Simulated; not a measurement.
# Angle-resolved view of the (111) face of CsCl-type BaZn (slab Ba6Zn5), part 3 of 4

How far below the vacuum do the levels of the (111) face of CsCl-type BaZn (slab Ba6Zn5) lie, and where along the normal do they sit?

DFT, PBEsol, plane-wave PAW, default files, scalar-relativistic (the session's first sound run).

So far, work function, upper face (eV): step 3 (relaxing the atoms) 2.28; step 4 (bands by layer) 2.28.

## Step 5: With spin–orbit coupling

This step: DFT, PBEsol, plane-wave PAW, default files, with spin-orbit coupling.

Spin–orbit coupling splits and shifts levels of heavy atoms, so the bands are solved again with spinors.

input.yaml reads:

```yaml
crystal:
  lattice:
    - [5.7678888797, 0.0, 0.0]
    - [2.8839444399, 4.995138296, 0.0]
    - [0.0, 0.0, 24.7736538737]
  atoms:
    - { symbol: Ba, position: [0.0, 0.0, 0.7302826512] }
    - { symbol: Zn, position: [0.3333333333, 0.3333333333, 0.6809050461] }
    - { symbol: Ba, position: [0.6666666667, 0.6666666667, 0.6340444746] }
    - { symbol: Zn, position: [0.0, 0.0, 0.595049797] }
    - { symbol: Ba, position: [0.3333333333, 0.3333333333, 0.547524899] }
    - { symbol: Zn, position: [0.6666666667, 0.6666666667, 0.5] }
    - { symbol: Ba, position: [0.0, 0.0, 0.452475101] }
    - { symbol: Zn, position: [0.3333333333, 0.3333333333, 0.404950203] }
    - { symbol: Ba, position: [0.6666666667, 0.6666666667, 0.3659555254] }
    - { symbol: Zn, position: [0.0, 0.0, 0.3190949539] }
    - { symbol: Ba, position: [0.3333333333, 0.3333333333, 0.2697173488] }
kpoints:
  mp_grid: { grid: [6, 6, 1] }
  band_path:
    path:
      - [0.6666666666667, 0.3333333333333, 0.0]
      - [0.0, 0.0, 0.0]
      - [0.5, 0.0, 0.0]
      - [0.6666666666667, 0.3333333333333, 0.0]
    npoints: 20
scf:
  occupations: { method: fermi_dirac, width: 0.05 }
  n_extra_bands: 44
hamiltonian:
  xc: pbesol
  pseudopotentials: { kind: paw_fr }
output:
  forces: true
  write_potential: true
  volumetric_format: []
  fatbands: true
magnetization:
  noncollinear: true
  spin_orbit: true
```

On the command line:

```console
dft run input.yaml --threads 4 --pin off --max-ram 14336MiB --backend cpu --events-out ev --progress --plain --runs-dir out
```

Numbers of over 12 decimals in the logs are rounded to 6 here.

What it wrote:

```text
[...]
non-collinear run that drives no moment, with spin-orbit: no starting moment large enough to seed its density (crystal.atoms[].spin), no starting occupations that ask for one, no magnetisation constraint and no magnetic field, so the semilocal B_xc is pinned to zero
Crystal: 11 atoms, lattice volume = 713.764 Å³
Basis set: ecut = 420 eV, 14027 PW (Γ), exchange–correlation on 80×80×360 points (8 copies of the dense FFT grid, shifted against one another)
Bands: 164, of which v1, the nominal top of the filled ones, is band 120 counted from 1 (119 counted from 0)
Symmetry: 12 space group operations + 12 with time reversal
[...]
k-points: 7 of 36
Projection manifold: j_resolved (fully-relativistic pseudo-atomic orbitals)
[...]
SCF iter   1: F=—  HF=-51611.785169 eV  |F-HF|=—  |Δ(HF+E_count)|=         —  Δρ=2.00e-2  dr2=3.08e1  dr2_m=0.00e0 (ungated)  ethr=3.10e-3  |M|=0.00e0 ∫|m|=0.00e0 μB  |m|>n=0.0e0 m-floor=0.0e0 τ_xc=0.0e0  β_m=1.00  ⟨swp⟩=11.4  Hψ=3872  notcnv=0  defer=96
[...]
spin=Noncollinear: LDOS preconditioning applied to the charge; magnetization (m_x, m_y, m_z) channels mix plain (no charge-response kernel on spin).
SCF iter   2: F=—  HF=-51611.024558 eV  |F-HF|=—  |Δ(HF+E_count)|=   7.61e-1  Δρ=3.30e-2  dr2=7.95e0  dr2_m=0.00e0 (ungated)  ethr=3.10e-3  |M|=0.00e0 ∫|m|=0.00e0 μB  |m|>n=0.0e0 m-floor=0.0e0 τ_xc=0.0e0  β_m=0.50  ⟨swp⟩=5.9  Hψ=1370  notcnv=0  defer=158
[...]
SCF iter  11: F=-51608.504704 eV  HF=-51608.504704 eV  |F-HF|=7.54e-8  |Δ(HF+E_count)|=   4.02e-9  Δρ=3.31e-6  dr2=6.10e-8  dr2_m=0.00e0 (ungated)  ethr=8.33e-11  |M|=0.00e0 ∫|m|=0.00e0 μB  |m|>n=0.0e0 m-floor=0.0e0 τ_xc=0.0e0  ⟨swp⟩=25.1  Hψ=5920  notcnv=0
SCF 1 converged in 11 iterations: F = -51608.504704 eV  dr2 = 6.10e-8
[...]
SCF converged after 11 iterations
Magnetization: |M| = 0.0000 μB,  M = (+0.0000, +0.0000, +0.0000) μB
Absolute magnetization: 0.0000 μB (∫|m|)
  site 0: m = (+0.0000, +0.0000, +0.0000) μB, |m| = 0.0000 μB  (R = 1.38 Å)
  site 1: m = (+0.0000, +0.0000, +0.0000) μB, |m| = 0.0000 μB  (R = 1.36 Å)
  site 2: m = (+0.0000, +0.0000, +0.0000) μB, |m| = 0.0000 μB  (R = 1.37 Å)
  site 3: m = (+0.0000, +0.0000, +0.0000) μB, |m| = 0.0000 μB  (R = 1.38 Å)
  site 4: m = (+0.0000, +0.0000, +0.0000) μB, |m| = 0.0000 μB  (R = 1.36 Å)
  site 5: m = (+0.0000, +0.0000, +0.0000) μB, |m| = 0.0000 μB  (R = 1.37 Å)
  site 6: m = (+0.0000, +0.0000, +0.0000) μB, |m| = 0.0000 μB  (R = 1.36 Å)
  site 7: m = (+0.0000, +0.0000, +0.0000) μB, |m| = 0.0000 μB  (R = 1.38 Å)
  site 8: m = (+0.0000, +0.0000, +0.0000) μB, |m| = 0.0000 μB  (R = 1.37 Å)
  site 9: m = (+0.0000, +0.0000, +0.0000) μB, |m| = 0.0000 μB  (R = 1.36 Å)
  site 10: m = (+0.0000, +0.0000, +0.0000) μB, |m| = 0.0000 μB  (R = 1.38 Å)
Free energy (F): -51608.504704 eV
[...]
Internal energy: -51608.410949 eV  (E = F + TS)
E sigma→0 (E₀):  -51608.457826 eV
Entropy (-TS):   -0.093756 eV (-8.523 meV/atom)
Fermi energy:    3.218891 eV
[...]
--- Forces (eV/Å), atoms counted from 1 ---
  atom   1  Ba    -0.00000000     0.00000000     0.00769494
  atom   2  Zn     0.00000000     0.00000000    -0.00006962
  atom   3  Ba    -0.00000000    -0.00000000    -0.01071315
  atom   4  Zn    -0.00000000    -0.00000000     0.06124024
  atom   5  Ba    -0.00000000     0.00000000    -0.03309064
  atom   6  Zn    -0.00000000    -0.00000000     0.00000000
  atom   7  Ba     0.00000000    -0.00000000     0.03309064
  atom   8  Zn    -0.00000000     0.00000000    -0.06124024
  atom   9  Ba     0.00000000     0.00000000     0.01071315
  atom  10  Zn    -0.00000000    -0.00000000     0.00006962
  atom  11  Ba    -0.00000000    -0.00000000    -0.00769494
  max |Σ_I F_I| component: 7.23e-18 eV/Å
--- Band table (eV; the first three rows and the last of 7) ---
  k-point 0: bands = [... 116 lower, 2.5757, 2.5757, 2.9891, 2.9891, 3.3412, 3.3412, 3.4067, 3.4067, ... 40 higher]
  k-point 1: bands = [... 116 lower, 2.7431, 2.7431, 2.8440, 2.8440, 3.3465, 3.3465, 3.5155, 3.5155, ... 40 higher]
  k-point 2: bands = [... 116 lower, 2.9175, 2.9175, 3.1030, 3.1030, 3.2289, 3.2289, 3.4260, 3.4260, ... 40 higher]
  k-point 6: bands = [... 116 lower, 3.0492, 3.0492, 3.0746, 3.0746, 3.6023, 3.6023, 3.7035, 3.7035, ... 40 higher]
```

Elapsed: 29 min, on 4 threads of Arm Neoverse V1, shared host; peak memory 9.6 GiB; 1.9 h of CPU time.

This step gave:

* free energy: -51608.5047 eV
* energy at zero smearing: -51608.4578 eV
* smearing term TS: 0.09376 eV
* Fermi energy: 3.219 eV
* work function, upper face: 2.282 eV
* work function, lower face: 2.282 eV

Electronic bands along the path, in eV, zero at the Fermi level; # counts the bands kept:

```csv
point,#17,#18,#19,#20,#21,#22,#23,#24
K,-0.72,-0.72,-0.17,-0.17,-0.14,-0.14,0.38,0.38
halfway,-0.51,-0.51,-0.40,-0.40,-0.37,-0.37,-0.15,-0.15
Γ,-0.68,-0.68,-0.64,-0.64,-0.23,-0.23,0.12,0.12
halfway,-0.59,-0.59,-0.37,-0.37,-0.26,-0.26,-0.18,-0.18
M,0.00,0.00,0.17,0.17,0.26,0.26,0.27,0.27
halfway,-0.35,-0.35,-0.02,-0.02,0.04,0.04,0.24,0.24
K,-0.72,-0.72,-0.17,-0.17,-0.14,-0.14,0.38,0.38
```

The two runs compared:

```csv
quantity,this run,base run,difference
"work function, upper face (eV)",2.2821,2.2815,6.0e-4
"work function, lower face (eV)",2.2821,2.2815,6.0e-4
```

Of the bands kept, 8 cross the Fermi level on this path (spinor bands, one electron each).

## Step 6: With LDA

This step: DFT, LDA, plane-wave PAW, default files, scalar-relativistic.

The run is repeated with LDA on the same cell, to see how much the levels hang on the functional.

Edit input.yaml of step 5 so:

```diff
@@ -19,15 +19,8 @@
   mp_grid: { grid: [6, 6, 1] }
-  band_path:
-    path:
-      - [0.6666666666667, 0.3333333333333, 0.0]
-      - [0.0, 0.0, 0.0]
-      - [0.5, 0.0, 0.0]
-      - [0.6666666666667, 0.3333333333333, 0.0]
-    npoints: 20
 scf:
   occupations: { method: fermi_dirac, width: 0.05 }
-  n_extra_bands: 44
+  n_extra_bands: 22
 hamiltonian:
-  xc: pbesol
-  pseudopotentials: { kind: paw_fr }
+  xc: lda
+  pseudopotentials: { kind: paw }
 output:
@@ -36,5 +29,18 @@
   volumetric_format: []
-  fatbands: true
-magnetization:
-  noncollinear: true
-  spin_orbit: true
+  eigenstates:
+    kpoints:
+      - [-0.33333333, 0.33333333, 0.0]
+      - [-0.375, 0.3125, 0.0]
+      - [-0.41666667, 0.29166667, 0.0]
+      - [-0.45833333, 0.27083333, 0.0]
+      - [0.5, 0.25, 0.0]
+      - [0.45833333, 0.22916667, 0.0]
+      # [... 30 more points ...]
+      - [-0.375, 0.25, 0.0]
+      - [-0.35416667, 0.29166667, 0.0]
+    e_range: [-8.0, 4.0]
+    unfold:
+      supercell_matrix: [[1, 0, 0], [0, 1, 0], [0, 0, 1]]
+      layers:
+        axis: 3
+        edges: [0.108256, 0.385453, 0.385553, 0.614446, 0.614546, 0.891743]
```

What it wrote:

```text
[...]
Crystal: 11 atoms, lattice volume = 713.764 Å³
Basis set: ecut = 420 eV, 14027 PW (Γ)
Bands: 82, of which v1, the nominal top of the filled ones, is band 60 counted from 1 (59 counted from 0)
Symmetry: 12 space group operations
[...]
k-points: 7 of 36
[...]
SCF iter   1: F=—  HF=-50908.534675 eV  |F-HF|=—  |Δ(HF+E_count)|=         —  Δρ=3.24e-3  dr2=7.03e-1  ethr=1.77e-3  ⟨swp⟩=12.0  Hψ=3855  notcnv=0  defer=16
[...]
SCF iter   9: F=-50908.501208 eV  HF=-50908.501208 eV  |F-HF|=4.86e-8  |Δ(HF+E_count)|=   4.52e-8  Δρ=2.12e-6  dr2=8.83e-8  ethr=8.33e-11  ⟨swp⟩=21.1  Hψ=4974  notcnv=0
SCF 1 converged in 9 iterations: F = -50908.501208 eV  dr2 = 8.83e-8
[...]
SCF converged after 9 iterations
Free energy (F): -50908.501208 eV
[...]
Internal energy: -50908.405968 eV  (E = F + TS)
E sigma→0 (E₀):  -50908.453588 eV
Entropy (-TS):   -0.095240 eV (-8.658 meV/atom)
Fermi energy:    3.072236 eV
[...]
--- Forces (eV/Å), atoms counted from 1 ---
  atom   1  Ba    -0.00000000     0.00000000    -0.15838408
  atom   2  Zn     0.00000000     0.00000000    -0.03754686
  atom   3  Ba    -0.00000000     0.00000000    -0.05724282
  atom   4  Zn    -0.00000000    -0.00000000     0.07131392
  atom   5  Ba    -0.00000000     0.00000000    -0.02772538
  atom   6  Zn    -0.00000000     0.00000000     0.00000000
  atom   7  Ba     0.00000000    -0.00000000     0.02772538
  atom   8  Zn     0.00000000     0.00000000    -0.07131392
  atom   9  Ba     0.00000000    -0.00000000     0.05724282
  atom  10  Zn    -0.00000000    -0.00000000     0.03754686
  atom  11  Ba     0.00000000    -0.00000000     0.15838408
  max |Σ_I F_I| component: 9.97e-18 eV/Å
--- Band table (eV; the first three rows and the last of 7) ---
  k-point 0: bands = [... 56 lower, 2.0320, 2.4185, 2.4185, 2.8138, 3.2324, 3.2324, 3.2840, 3.6396, ... 18 higher]
  k-point 1: bands = [... 56 lower, 2.1903, 2.4192, 2.6027, 2.6913, 3.1865, 3.3746, 3.4213, 3.5849, ... 18 higher]
  k-point 2: bands = [... 56 lower, 2.6878, 2.6881, 2.7732, 2.9646, 3.0864, 3.2724, 3.6632, 3.8015, ... 18 higher]
  k-point 6: bands = [... 56 lower, 2.2424, 2.3464, 2.8961, 2.8961, 3.4595, 3.5633, 3.5633, 3.7056, ... 18 higher]
```

It took 51 s on 4 threads; peak memory 2 GiB.

Numbers from this step:

| Quantity | Value |
| --- | --- |
| free energy | -50908.5012 eV |
| energy at zero smearing | -50908.4536 eV |
| smearing term TS | 0.09524 eV |
| Fermi energy | 3.072 eV |
| work function, upper face | 2.436 eV |
| work function, lower face | 2.436 eV |

A(k,E), total over k along the path and E. Zero: Fermi level.

Ten even steps from '0' (0.2 eV⁻¹) to '9' (38.2 eV⁻¹), each cell a mean:
```
221111111111111111111111111122
222222222111111122222222222222
222222110000000001111122222222
111111111000000001112222221111
111111122222222222111111111111
111000011111111111001122221111
011111111000000001111110011100
111111111111111111100000000111
000000000001111000000000000000
000000000000000000000000000000
000000000000000000000000000000
000000000000000000000000000000
000000000000000000000000000000
111111000000000000001111111111
000000000000000000000000000000
000000000000000000000000000000
000000000000000000000000000000
000000000000000000000000000000
000000000000000000000000000000
111111111111111111111111111111
999999999999999999999999999999
111111111111111111111111111111
```
Columns: k along the path (Å⁻¹) from 0 to 1.72; rows upwards: E (eV) from -7.7 to 2.86.

Peaks of A(k,E) at the labelled points: for each region the eleven nearest the zero at most, each over 6 % of that point's highest, and the highest may be left out; weight and spread sum the levels within three half widths or 0.3 eV, so near peaks share levels. Peaks of the spectral function, the first 40 of 86 rows:

```csv
point,weight on,E (eV),A (1/eV),weight near the peak,rms spread of levels (eV)
K,total,-7.02,67.03,25,0.046
K,total,-3.66,10.6,5,0.087
K,total,-0.82,9.207,4,0.092
K,total,-0.18,7.136,2,0
K,total,0.48,9.766,4,0.088
K,total,0.98,9.903,3,0.033
K,total,1.52,8.64,4,0.137
K,total,1.82,13.84,7,0.13
K,total,2.06,12,7,0.13
K,total,2.58,17.19,6,0.041
K,top,-7.04,16.01,5.301,0.029
K,top,-3.68,2.567,1.292,0.095
K,top,-3.5,2.508,1.292,0.095
K,top,-0.78,2.002,0.973,0.106
K,top,-0.18,2.329,0.656,0
K,top,0.5,3.774,1.606,0.089
K,top,0.98,3.241,0.956,0.032
K,top,1.52,3.075,1.193,0.13
K,top,1.84,3.316,1.85,0.127
K,top,2.06,3.767,1.85,0.127
K,top,2.58,6.307,2.195,0.04
K,middle,-6.98,38.48,14.39,0.047
K,middle,-3.64,5.68,2.414,0.076
K,middle,-0.82,5.242,2.052,0.077
K,middle,-0.18,2.471,0.687,0
K,middle,0.98,3.405,1.085,0.035
K,middle,1.82,7.138,3.201,0.126
K,middle,2.06,4.185,3.201,0.126
K,middle,2.58,4.325,1.517,0.045
Γ,total,-1.12,8.763,3,0.043
Γ,total,-0.66,7.341,2,0
Γ,total,-0.26,4.503,1,0
Γ,total,0.18,10.24,3,0.024
Γ,total,0.58,9.918,7,0.11
Γ,total,0.8,15.78,7,0.11
Γ,total,1.5,6.929,2,0.019
Γ,total,2.06,4.635,3,0.138
Γ,total,2.36,8.282,6,0.214
Γ,total,2.64,10.92,6,0.194
Γ,top,-3.86,0.943,0.274,0
```

From the Fermi level. Planar mean, electrostatic potential against z:

| z (Å) | planar mean, electrostatic potential (eV) |
| --- | --- |
| 0.0 | 2.44 |
| 0.5 | 2.44 |
| 1.0 | 2.44 |
| 1.5 | 2.43 |
| 2.0 | 2.43 |
| 2.5 | 2.43 |
| 3.0 | 2.41 |
| 3.5 | 2.38 |
| 4.0 | 2.30 |
| 4.5 | 2.14 |
| 5.0 | 1.77 |
| 5.5 | 0.844 |
| 6.0 | -1.71 |
| 6.5 | -3.86 |
| 7.0 | -4.19 |
| 7.5 | -4.02 |
| 8.0 | -3.67 |
| 8.5 | -3.96 |
| 9.0 | -4.06 |
| 9.5 | -5.05 |
| 10.0 | -4.66 |
| 10.5 | -4.31 |
| 11.0 | -3.92 |
| 11.5 | -3.83 |
| 12.0 | -3.88 |
| 12.5 | -3.64 |
| 13.0 | -3.94 |
| 13.5 | -3.89 |
| 14.0 | -4.11 |
| 14.5 | -4.35 |
| 15.0 | -5.07 |
| 15.5 | -4.59 |
| 16.0 | -3.90 |
| 16.5 | -3.88 |
| 17.0 | -3.71 |
| 17.5 | -4.20 |
| 18.0 | -4.21 |
| 18.5 | -3.10 |
| 19.0 | -0.387 |
| 19.5 | 1.38 |
| 20.0 | 1.97 |
| 20.5 | 2.23 |
| 21.0 | 2.35 |
| 21.5 | 2.40 |
| 22.0 | 2.42 |
| 22.5 | 2.43 |
| 23.0 | 2.43 |
| 23.5 | 2.44 |
| 24.0 | 2.44 |
| 24.5 | 2.44 |

Levels are drawn here with a half width of 0.1 eV, so heights of A(k,E) don't compare between steps with other widths.

The two runs compared:

```
                      quantity  this run  base run  difference
work function, upper face (eV)    2.4362    2.2815       0.155
work function, lower face (eV)    2.4362    2.2815       0.155
```

One result that differs is the work function, upper face, 2.44 eV against 2.28 eV.

(Part 3 of 4 ends here.)

[Logs are printed without paths, hosts, clocks, repeated set-up lines and the standing remarks that a program may print on its own settings, such as how far it seeks lower states.]

[Hosts, paths, dates, database ids (printed as entryN), source tags and the programs' standing remarks are cut or masked in the printed files.]

[Maps of the electrostatic potential energy from the program leave out the sawtooth potential of an applied field or a dipole correction, so their vacuum need not be flat; work functions include it.]
